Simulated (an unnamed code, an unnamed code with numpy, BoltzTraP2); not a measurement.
# H: band edges, effective masses and transport, part 2 of 2

Aim: where do the bands of H have their extrema, how heavy are electrons and holes, and what Seebeck coefficient follows?

unnamed code; DFT PBEsol, scalar-relativistic, plane waves, PAW.

So far, gap on the ground-state mesh (eV): step 2 (a first look on a coarse mesh) 8.75; step 4 (relaxing the structure) 8.87; step 5 (relaxing the structure) 8.87; step 6 (tight relaxation) 8.97; step 8 (effective masses) 8.97.

## 9. Boltzmann transport at constant relaxation time

The bands are interpolated by star functions and summed on a fine mesh. With rigid bands and one relaxation time τ, the Seebeck coefficient is free of τ and the conductivities scale with it.

This step: DFT PBEsol, scalar-relativistic, plane waves, PAW (unnamed code with numpy post-processing).

Numbers from this step:

- hole density-of-states mass at 300 K: 4.25 m_e, all valleys
- electron density-of-states mass at 300 K: 2.42 m_e, all valleys; rough where light
- gap used: 8.973 eV

Rigid bands, constant relaxation time; rows that the mesh does not resolve are left out; y agrees with x. Transport, by row, the first 40 of 48 rows:

| T (K) | doping (cm^-3, + holes) | mu - E_VBM (eV) | S x (uV/K) | S z (uV/K) | sigma/tau x (1/(Ω m s)) | sigma/tau z (1/(Ω m s)) | kappa_e/tau x (W/(m K s)) | kappa_e/tau z (W/(m K s)) | S² sigma/tau x (W/(m K² s)) | S² sigma/tau z (W/(m K² s)) | R_H, B along z (cm³/C) | Lorenz number (1e-8 V²/K²) | conductivity mass (m_e) | minority/majority carriers | mean S with tau ~ 1/DOS (uV/K) |
| --- | --- | --- | --- | --- | --- | --- | --- | --- | --- | --- | --- | --- | --- | --- | --- |
| 300 | -1.00e21 | 9.118 | -69.9 | -73 | 2.48e19 | 4.28e19 | 1.67e14 | 2.91e14 | 1.21e11 | 2.28e11 | -0.00624 | 2.26 | 0.914 | 1.50e-154 | -46.1 |
| 300 | -3.00e20 | 9.031 | -135.8 | -138.8 | 7.76e18 | 1.29e19 | 4.74e13 | 8.04e13 | 1.43e11 | 2.49e11 | -0.0208 | 2.05 | 0.892 | 1.40e-152 | -101.7 |
| 300 | -1.00e20 | 8.984 | -216.3 | -219.2 | 2.62e18 | 4.31e18 | 1.50e13 | 2.53e13 | 1.22e11 | 2.07e11 | -0.0624 | 1.93 | 0.885 | 2.60e-151 | -176.1 |
| 300 | -3.00e19 | 8.947 | -314.6 | -317.5 | 7.89e17 | 1.29e18 | 4.39e12 | 7.38e12 | 7.80e10 | 1.30e11 | -0.208 | 1.88 | 0.883 | 3.70e-150 | -271.2 |
| 300 | -1.00e19 | 8.916 | -407.6 | -410.5 | 2.63e17 | 4.31e17 | 1.45e12 | 2.44e12 | 4.37e10 | 7.27e10 | -0.624 | 1.86 | 0.883 | 3.60e-149 | -363.2 |
| 300 | -3.00e18 | 8.884 | -510.8 | -513.7 | 7.90e16 | 1.29e17 | 4.34e11 | 7.29e11 | 2.06e10 | 3.41e10 | -2.08 | 1.85 | 0.883 | 4.10e-148 | -466 |
| 300 | -1.00e18 | 8.856 | -605.3 | -608.2 | 2.63e16 | 4.31e16 | 1.45e11 | 2.43e11 | 9.65e9 | 1.60e10 | -6.24 | 1.85 | 0.883 | 3.70e-147 | -560.4 |
| 300 | -1.00e17 | 8.796 | -803.7 | -806.5 | 2.63e15 | 4.31e15 | 1.44e10 | 2.43e10 | 1.70e9 | 2.81e9 | -62.4 | 1.85 | 0.883 | 3.70e-145 | -758.7 |
| 300 | 1.00e17 | 0.1989 | 882.9 | 871.4 | 4.24e14 | 1.59e15 | 2.47e9 | 8.35e9 | 3.31e8 | 1.21e9 | 58.1 | 1.82 | 3.46 | 3.70e-145 | 827.2 |
| 300 | 1.00e18 | 0.1394 | 684.5 | 673 | 4.24e15 | 1.59e16 | 2.47e10 | 8.35e10 | 1.99e9 | 7.21e9 | 5.81 | 1.82 | 3.46 | 3.70e-147 | 628.8 |
| 300 | 3.00e18 | 0.1109 | 590 | 578.4 | 1.27e16 | 4.77e16 | 7.42e10 | 2.50e11 | 4.43e9 | 1.60e10 | 1.94 | 1.82 | 3.46 | 4.10e-148 | 534.3 |
| 300 | 1.00e19 | 0.0795 | 486.5 | 474.9 | 4.24e16 | 1.59e17 | 2.48e11 | 8.36e11 | 1.00e10 | 3.59e10 | 0.581 | 1.82 | 3.47 | 3.70e-149 | 430.9 |
| 300 | 3.00e19 | 0.0503 | 392.5 | 381 | 1.27e17 | 4.76e17 | 7.46e11 | 2.51e12 | 1.96e10 | 6.91e10 | 0.193 | 1.83 | 3.47 | 3.90e-150 | 337.4 |
| 300 | 1.00e20 | 0.0163 | 291.4 | 279.7 | 4.25e17 | 1.58e18 | 2.52e12 | 8.45e12 | 3.61e10 | 1.23e11 | 0.0577 | 1.85 | 3.48 | 3.20e-151 | 237.4 |
| 300 | 3.00e20 | -0.02 | 203.7 | 191.8 | 1.28e18 | 4.64e18 | 7.82e12 | 2.59e13 | 5.30e10 | 1.71e11 | 0.0189 | 1.92 | 3.52 | 2.60e-152 | 152.6 |
| 300 | 1.00e21 | -0.0767 | 121.5 | 108.7 | 4.28e18 | 1.46e19 | 2.82e13 | 8.88e13 | 6.31e10 | 1.72e11 | 0.00527 | 2.09 | 3.66 | 8.70e-154 | 75.6 |
| 600 | -1.00e21 | 9.102 | -125.7 | -132.7 | 2.42e19 | 4.25e19 | 2.92e14 | 5.45e14 | 3.82e11 | 7.48e11 | -0.00624 | 2.07 | 0.93 | 2.30e-77 | -89.8 |
| 600 | -3.00e20 | 8.998 | -212.1 | -218.2 | 7.50e18 | 1.28e19 | 8.45e13 | 1.54e14 | 3.37e11 | 6.11e11 | -0.0208 | 1.93 | 0.911 | 5.80e-76 | -170.2 |
| 600 | -1.00e20 | 8.928 | -301.1 | -307 | 2.52e18 | 4.29e18 | 2.77e13 | 4.99e13 | 2.29e11 | 4.04e11 | -0.0625 | 1.88 | 0.906 | 6.70e-75 | -256.6 |
| 600 | -3.00e19 | 8.861 | -402.8 | -408.6 | 7.60e17 | 1.29e18 | 8.23e12 | 1.48e13 | 1.23e11 | 2.15e11 | -0.208 | 1.86 | 0.904 | 8.10e-74 | -357.3 |
| 600 | -1.00e19 | 8.803 | -496.9 | -502.7 | 2.53e17 | 4.29e17 | 2.74e12 | 4.93e12 | 6.26e10 | 1.08e11 | -0.625 | 1.85 | 0.903 | 7.50e-73 | -451 |
| 600 | -3.00e18 | 8.741 | -600.4 | -606.2 | 7.60e16 | 1.29e17 | 8.21e11 | 1.48e12 | 2.74e10 | 4.73e10 | -2.08 | 1.85 | 0.903 | 8.40e-72 | -554.5 |
| 600 | -1.00e18 | 8.684 | -695 | -700.8 | 2.54e16 | 4.29e16 | 2.73e11 | 4.92e11 | 1.22e10 | 2.11e10 | -6.25 | 1.85 | 0.903 | 7.60e-71 | -649 |
| 600 | -1.00e17 | 8.565 | -893.4 | -899.2 | 2.54e15 | 4.29e15 | 2.73e10 | 4.92e10 | 2.02e9 | 3.47e9 | -62.5 | 1.85 | 0.903 | 7.60e-69 | -847.4 |
| 600 | 1.00e17 | 0.4548 | 989.1 | 961.5 | 4.27e14 | 1.39e15 | 5.83e9 | 1.40e10 | 4.18e8 | 1.28e9 | 46.3 | 1.91 | 3.77 | 7.60e-69 | 912.6 |
| 600 | 1.00e18 | 0.3357 | 790.7 | 763.1 | 4.27e15 | 1.39e16 | 5.83e10 | 1.40e11 | 2.67e9 | 8.09e9 | 4.63 | 1.91 | 3.77 | 7.60e-71 | 714.2 |
| 600 | 3.00e18 | 0.2789 | 696.1 | 668.4 | 1.28e16 | 4.17e16 | 1.75e11 | 4.20e11 | 6.21e9 | 1.86e10 | 1.54 | 1.91 | 3.77 | 8.40e-72 | 619.5 |
| 600 | 1.00e19 | 0.2164 | 592.4 | 564.8 | 4.27e16 | 1.39e17 | 5.83e11 | 1.40e12 | 1.50e10 | 4.43e10 | 0.463 | 1.91 | 3.77 | 7.60e-73 | 515.9 |
| 600 | 3.00e19 | 0.1591 | 498.1 | 470.4 | 1.28e17 | 4.16e17 | 1.75e12 | 4.20e12 | 3.18e10 | 9.20e10 | 0.154 | 1.91 | 3.77 | 8.30e-74 | 421.6 |
| 600 | 1.00e20 | 0.095 | 395.6 | 367.6 | 4.27e17 | 1.38e18 | 5.87e12 | 1.40e13 | 6.69e10 | 1.86e11 | 0.0457 | 1.92 | 3.78 | 7.20e-75 | 319 |
| 600 | 3.00e20 | 0.0332 | 304.3 | 275.7 | 1.28e18 | 4.08e18 | 1.78e13 | 4.21e13 | 1.19e11 | 3.10e11 | 0.0149 | 1.95 | 3.82 | 7.30e-76 | 227.5 |
| 600 | 1.00e21 | -0.046 | 212 | 181 | 4.28e18 | 1.29e19 | 6.18e13 | 1.40e14 | 1.92e11 | 4.24e11 | 0.00403 | 2.04 | 3.93 | 4.70e-77 | 133.8 |
| 900 | -1.00e21 | 9.074 | -166.7 | -179.8 | 2.31e19 | 4.21e19 | 3.84e14 | 8.07e14 | 6.42e11 | 1.36e12 | -0.00627 | 1.98 | 0.957 | 2.10e-51 | -124.2 |
| 900 | -3.00e20 | 8.947 | -260.4 | -272 | 7.16e18 | 1.27e19 | 1.14e14 | 2.33e14 | 4.86e11 | 9.41e11 | -0.0209 | 1.89 | 0.938 | 3.60e-50 | -214.8 |
| 900 | -1.00e20 | 8.852 | -352 | -363.1 | 2.41e18 | 4.25e18 | 3.78e13 | 7.65e13 | 2.98e11 | 5.60e11 | -0.0627 | 1.86 | 0.933 | 3.70e-49 | -305.1 |
| 900 | -3.00e19 | 8.755 | -454.6 | -465.6 | 7.25e17 | 1.28e18 | 1.13e13 | 2.28e13 | 1.50e11 | 2.76e11 | -0.209 | 1.85 | 0.931 | 4.30e-48 | -407.2 |
| 900 | -1.00e19 | 8.669 | -549 | -559.9 | 2.42e17 | 4.25e17 | 3.76e12 | 7.60e12 | 7.29e10 | 1.33e11 | -0.627 | 1.85 | 0.93 | 3.90e-47 | -501.4 |
| 900 | -3.00e18 | 8.575 | -652.6 | -663.5 | 7.26e16 | 1.28e17 | 1.13e12 | 2.28e12 | 3.09e10 | 5.61e10 | -2.09 | 1.85 | 0.93 | 4.30e-46 | -605 |
| 900 | -1.00e18 | 8.49 | -747.3 | -758.2 | 2.42e16 | 4.25e16 | 3.76e11 | 7.60e11 | 1.35e10 | 2.44e10 | -6.27 | 1.85 | 0.93 | 3.90e-45 | -699.6 |
| 900 | -1.00e17 | 8.311 | -945.7 | -956.6 | 2.42e15 | 4.25e15 | 3.76e10 | 7.60e10 | 2.16e9 | 3.89e9 | -62.7 | 1.85 | 0.93 | 3.90e-43 | -898 |

Mean of the diagonal. Table of Seebeck coefficient by p-type doping:

| p-type doping (cm^-3) | 300 K (μV/K) | 600 K (μV/K) | 900 K (μV/K) |
| --- | --- | --- | --- |
| 1.0e17 | 879 | 980 | 1049 |
| 1.0e18 | 681 | 782 | 850 |
| 3.0e18 | 586 | 687 | 756 |
| 1.0e19 | 483 | 583 | 652 |
| 3.0e19 | 389 | 489 | 557 |
| 1.0e20 | 288 | 386 | 454 |
| 3.0e20 | 200 | 295 | 362 |
| 1.0e21 | 117 | 202 | 264 |

The density of states has structure finer than the step of the table below, so its rows give means over 0.5 eV, whole bins alone (the curve runs from -1.5 to 10.5 eV). Peaks (eV: height): -0.38: 4.07, 9.58: 1.60.

Density of states against energy, zero at the valence-band maximum; means over each step:

| energy (eV) | density of states (states/eV/cell) |
| --- | --- |
| -1.0 | 0.853 |
| -0.5 | 2.50 |
| 0.0 | 0.334 |
| 0.5 | 0 |
| 1.0 | 0 |
| 1.5 | 0 |
| 2.0 | 0 |
| 2.5 | 0 |
| 3.0 | 0 |
| 3.5 | 0 |
| 4.0 | 0 |
| 4.5 | 0 |
| 5.0 | 0 |
| 5.5 | 0 |
| 6.0 | 0 |
| 6.5 | 0 |
| 7.0 | 0 |
| 7.5 | 0 |
| 8.0 | 0 |
| 8.5 | 0 |
| 9.0 | 0.151 |
| 9.5 | 0.941 |
| 10.0 | 0.955 |

Settings: bands on 16×16×16 points, 2116 star functions (5 a point), sums on 96×96×105; no shift of the gap.

The thermal density-of-states mass of electrons, 2.4 mₑ, agrees with 2.4 mₑ from the curvature and the valley count.

## 10. The same bands in BoltzTraP2

BoltzTraP2 reads the same dense bands, as an independent check.

This step: DFT PBEsol, scalar-relativistic, plane waves, PAW; rigid bands, constant relaxation time (BoltzTraP2 26.3.1).

Command:

```bash
$ btp2 -vv -n 2 interpolate -m 5 -e -0.23 -E 0.23 boltztrap.boltztrap
$ btp2 -vv -n 2 integrate interpolation.bt2 300:1000:300
```

It took 7.7 s on 2 threads of Arm Neoverse N1, shared host; peak memory 0.38 GiB; 7.8 s of CPU time.

Resolved: 1.6 or more steps of the interpolation mesh to the thermal or Fermi wavevector, and some 400 points in the thermal shell; interpolated between the rows of .condtens and .halltens to the stated doping; y agrees with x. Transport, by row:

| T (K) | doping (cm^-3, + holes) | mu - E_VBM (eV) | S x (uV/K) | S z (uV/K) | sigma/tau x (1/(Ω m s)) | sigma/tau z (1/(Ω m s)) | kappa_e/tau x (W/(m K s)) | kappa_e/tau z (W/(m K s)) | R_H xyz, B along z (cm³/C) | resolved by the mesh |
| --- | --- | --- | --- | --- | --- | --- | --- | --- | --- | --- |
| 300 | -1.00e21 | 9.118 | -69.5 | -73.5 | 2.50e19 | 4.28e19 | 1.65e14 | 2.89e14 | -0.00619 | no |
| 300 | -3.00e20 | 9.031 | -136.5 | -137.7 | 7.69e18 | 1.29e19 | 4.73e13 | 8.06e13 | -0.021 | no |
| 300 | -1.00e20 | 8.984 | -215.8 | -217 | 2.58e18 | 4.31e18 | 1.52e13 | 2.58e13 | -0.0633 | no |
| 300 | -3.00e19 | 8.946 | -312.6 | -313.2 | 7.82e17 | 1.31e18 | 4.47e12 | 7.63e12 | -0.21 | no |
| 300 | -1.00e19 | 8.916 | -405.2 | -405.4 | 2.62e17 | 4.38e17 | 1.48e12 | 2.53e12 | -0.628 | no |
| 300 | -1.00e18 | 8.855 | -602.6 | -602.7 | 2.62e16 | 4.39e16 | 1.47e11 | 2.52e11 | -6.26 | no |
| 300 | 1.00e18 | 0.1399 | 682.3 | 672.4 | 4.26e15 | 1.58e16 | 2.48e10 | 8.37e10 | 5.82 | yes |
| 300 | 1.00e19 | 0.08 | 484.4 | 474.4 | 4.26e16 | 1.58e17 | 2.50e11 | 8.40e11 | 0.581 | yes |
| 300 | 3.00e19 | 0.0508 | 390.7 | 380.6 | 1.28e17 | 4.74e17 | 7.52e11 | 2.52e12 | 0.193 | yes |
| 300 | 1.00e20 | 0.0168 | 289.9 | 279.6 | 4.25e17 | 1.57e18 | 2.53e12 | 8.46e12 | 0.0578 | yes |
| 300 | 3.00e20 | -0.0196 | 202.7 | 191.8 | 1.28e18 | 4.62e18 | 7.83e12 | 2.59e13 | 0.019 | yes |
| 300 | 1.00e21 | -0.0766 | 121.2 | 109.1 | 4.26e18 | 1.46e19 | 2.82e13 | 8.84e13 | 0.00529 | yes |
| 600 | -1.00e21 | 9.102 | -125.6 | -132.8 | 2.42e19 | 4.25e19 | 2.91e14 | 5.44e14 | -0.00624 | yes |
| 600 | -3.00e20 | 8.998 | -212.3 | -217.8 | 7.47e18 | 1.28e19 | 8.43e13 | 1.54e14 | -0.0209 | yes |
| 600 | -1.00e20 | 8.928 | -301.2 | -306.1 | 2.51e18 | 4.28e18 | 2.77e13 | 5.04e13 | -0.0628 | yes |
| 600 | -3.00e19 | 8.861 | -402.8 | -407.4 | 7.56e17 | 1.29e18 | 8.24e12 | 1.50e13 | -0.209 | yes |
| 600 | -1.00e19 | 8.803 | -496.8 | -501.4 | 2.52e17 | 4.29e17 | 2.74e12 | 4.98e12 | -0.628 | yes |
| 600 | -1.00e18 | 8.683 | -694.9 | -699.4 | 2.52e16 | 4.29e16 | 2.73e11 | 4.95e11 | -6.28 | yes |
| 600 | 1.00e18 | 0.3361 | 789.8 | 762.8 | 4.26e15 | 1.39e16 | 5.78e10 | 1.39e11 | 4.66 | yes |
| 600 | 1.00e19 | 0.2168 | 591.8 | 564.6 | 4.26e16 | 1.39e17 | 5.84e11 | 1.40e12 | 0.465 | yes |
| 600 | 3.00e19 | 0.1595 | 497.5 | 470.2 | 1.28e17 | 4.15e17 | 1.76e12 | 4.20e12 | 0.154 | yes |
| 600 | 1.00e20 | 0.0954 | 395.1 | 367.4 | 4.26e17 | 1.38e18 | 5.88e12 | 1.40e13 | 0.0459 | yes |
| 600 | 3.00e20 | 0.0335 | 303.9 | 275.5 | 1.28e18 | 4.07e18 | 1.79e13 | 4.21e13 | 0.0149 | yes |
| 600 | 1.00e21 | -0.0457 | 211.9 | 180.8 | 4.27e18 | 1.29e19 | 6.19e13 | 1.40e14 | 0.00404 | yes |
| 900 | -1.00e21 | 9.074 | -166.6 | -179.8 | 2.31e19 | 4.21e19 | 3.84e14 | 8.07e14 | -0.00628 | yes |
| 900 | -3.00e20 | 8.947 | -260.5 | -271.8 | 7.15e18 | 1.27e19 | 1.14e14 | 2.33e14 | -0.0209 | yes |
| 900 | -1.00e20 | 8.852 | -352 | -362.8 | 2.40e18 | 4.24e18 | 3.77e13 | 7.68e13 | -0.0629 | yes |
| 900 | -3.00e19 | 8.755 | -454.7 | -465.2 | 7.23e17 | 1.27e18 | 1.13e13 | 2.29e13 | -0.21 | yes |
| 900 | -1.00e19 | 8.668 | -549 | -559.4 | 2.41e17 | 4.25e17 | 3.76e12 | 7.62e12 | -0.629 | yes |
| 900 | -1.00e18 | 8.489 | -747.2 | -757.5 | 2.41e16 | 4.25e16 | 3.74e11 | 7.56e11 | -6.29 | yes |
| 900 | 1.00e18 | 0.5594 | 864.8 | 819.9 | 4.25e15 | 1.17e16 | 8.60e10 | 1.65e11 | 2.87 | yes |
| 900 | 1.00e19 | 0.3807 | 666.7 | 621.7 | 4.25e16 | 1.16e17 | 8.66e11 | 1.65e12 | 0.286 | yes |
| 900 | 3.00e19 | 0.2952 | 572.2 | 527.2 | 1.28e17 | 3.49e17 | 2.60e12 | 4.96e12 | 0.0951 | yes |
| 900 | 1.00e20 | 0.2006 | 469.2 | 424 | 4.25e17 | 1.16e18 | 8.66e12 | 1.65e13 | 0.0281 | yes |
| 900 | 3.00e20 | 0.1119 | 376.6 | 331 | 1.28e18 | 3.43e18 | 2.60e13 | 4.93e13 | 0.009 | yes |
| 900 | 1.00e21 | 0.0071 | 279.7 | 232.8 | 4.25e18 | 1.10e19 | 8.61e13 | 1.61e14 | 0.00232 | yes |

Where its mesh resolves the carriers it lies within 2 µV/K of the own sums, in the mean over directions.

## 11. Another input tried, k-mesh 10×10×10

In this try the input is made faulty on purpose, to show what that does.

An input tried on the way.

This step: DFT PBEsol, scalar-relativistic, plane waves, PAW (unnamed code).

File input.yaml:

```yaml
crystal:
  lattice:
    - [-1.7769716464, 1.7769716464, 2.2412544899]
    - [1.7769716464, -1.7769716464, 2.2412544899]
    - [1.7769716464, 1.7769716464, -2.2412544899]
  atoms:
    - { symbol: H, position: [0.9153142768, 0.9153142768, 0.0] }
    - { symbol: H, position: [0.0846857232, 0.0846857232, 0.0] }
kpoints:
  mp_grid: { grid: [10, 10, 10] }
hamiltonian:
  xc: pbesol
scf:
  occupations: { method: fermi_dirac, width: 0.05, conduction_electrons: -0.2 }
output:
  forces: true
  stress: true
  eigenvalues: true
```

Command:

```bash
$ dft run input.yaml --threads 2 --pin off --max-ram 5120MiB --backend cpu --events-out ev --progress --plain --runs-dir out
```

Elapsed: 0.02 s, on 2 threads; peak memory 0.24 GiB.

The program refused the input before any cycle.

The program's message: “Error: invalid value for `scf.occupations.conduction_electrons`: must be finite and ≥ 0.01; got -0.2”

The fault put into the input: a negative number of excited electrons.

## 12. Another input tried, k-mesh 10×10×10 (run 2)

Changes to input.yaml since step 11:

```diff
@@ -13,3 +13,3 @@
 scf:
-  occupations: { method: fermi_dirac, width: 0.05, conduction_electrons: -0.2 }
+  occupations: { method: fixed }
 output:
@@ -18 +18,2 @@
   eigenvalues: true
+  eigenstates: { kpoints: [[0, 0, 0]], nscf_kmesh: { grid: [4, 4, 4] } }
```

Run time: 0.03 s. Hardware: 2 threads; peak memory 0.24 GiB.

The input was rejected at the start.

The program's message: “Error: inconsistent input (output.eigenstates.nscf_kmesh, output.eigenstates.kpoints): are both given — the table is made on a mesh or at listed k-points; remove one”

The fault put into the input: a mesh and a list of points at once; the table takes one of them.

## 13. Outcome

| Item | Value |
| --- | --- |
| gap | 8.973 eV, indirect |
| valence-band maximum | M |
| conduction-band minimum | N |
| electron masses (mₑ) | 0.528, 1.08, 1.44 |
| electron valleys | 4 |
| hole masses (mₑ) | 1.58, 6.84, 6.84 |
| Seebeck coefficient at 300 K, n-type 1e19 cm⁻³ (x, y, z) | -408, -408, -410 µV/K |
| Seebeck coefficient at 300 K, p-type 1e19 cm⁻³ (x, y, z) | 486, 486, 475 µV/K |

H has an indirect gap of 8.97 eV at this level, from M to N, with conductivity masses of 0.85 mₑ (from the curvature) for electrons and 3.2 mₑ for holes. The conduction valley is anisotropic: its heaviest mass is 2.7 times its lightest. At 1e20 cm⁻³ and 300 K the power factor over τ is larger for electrons, by a factor of 2.3; equal relaxation times are assumed, which favours heavy bands. BoltzTraP2 and the finer own interpolation differ by 0 µV/K in the median over 30 shared points, 2 at most. Between 1e17 and 1e18 cm⁻³ the Seebeck coefficient of holes falls by 198 µV/K, the (k/e) ln 10 = 198 µV/K a decade of a non-degenerate gas. Semilocal functionals usually give gaps that are too small, and light masses that are too light along with them.

[Launcher and loader lines and one remark on files are left out of these logs.]

[Logs are printed without paths, hosts, clocks, repeated set-up lines and the standing remarks that a program may print on its own settings, such as how far it seeks lower states.]

[Hosts, paths, dates, database ids (printed as entryN), source tags and the programs' standing remarks are cut or masked in the printed files.]
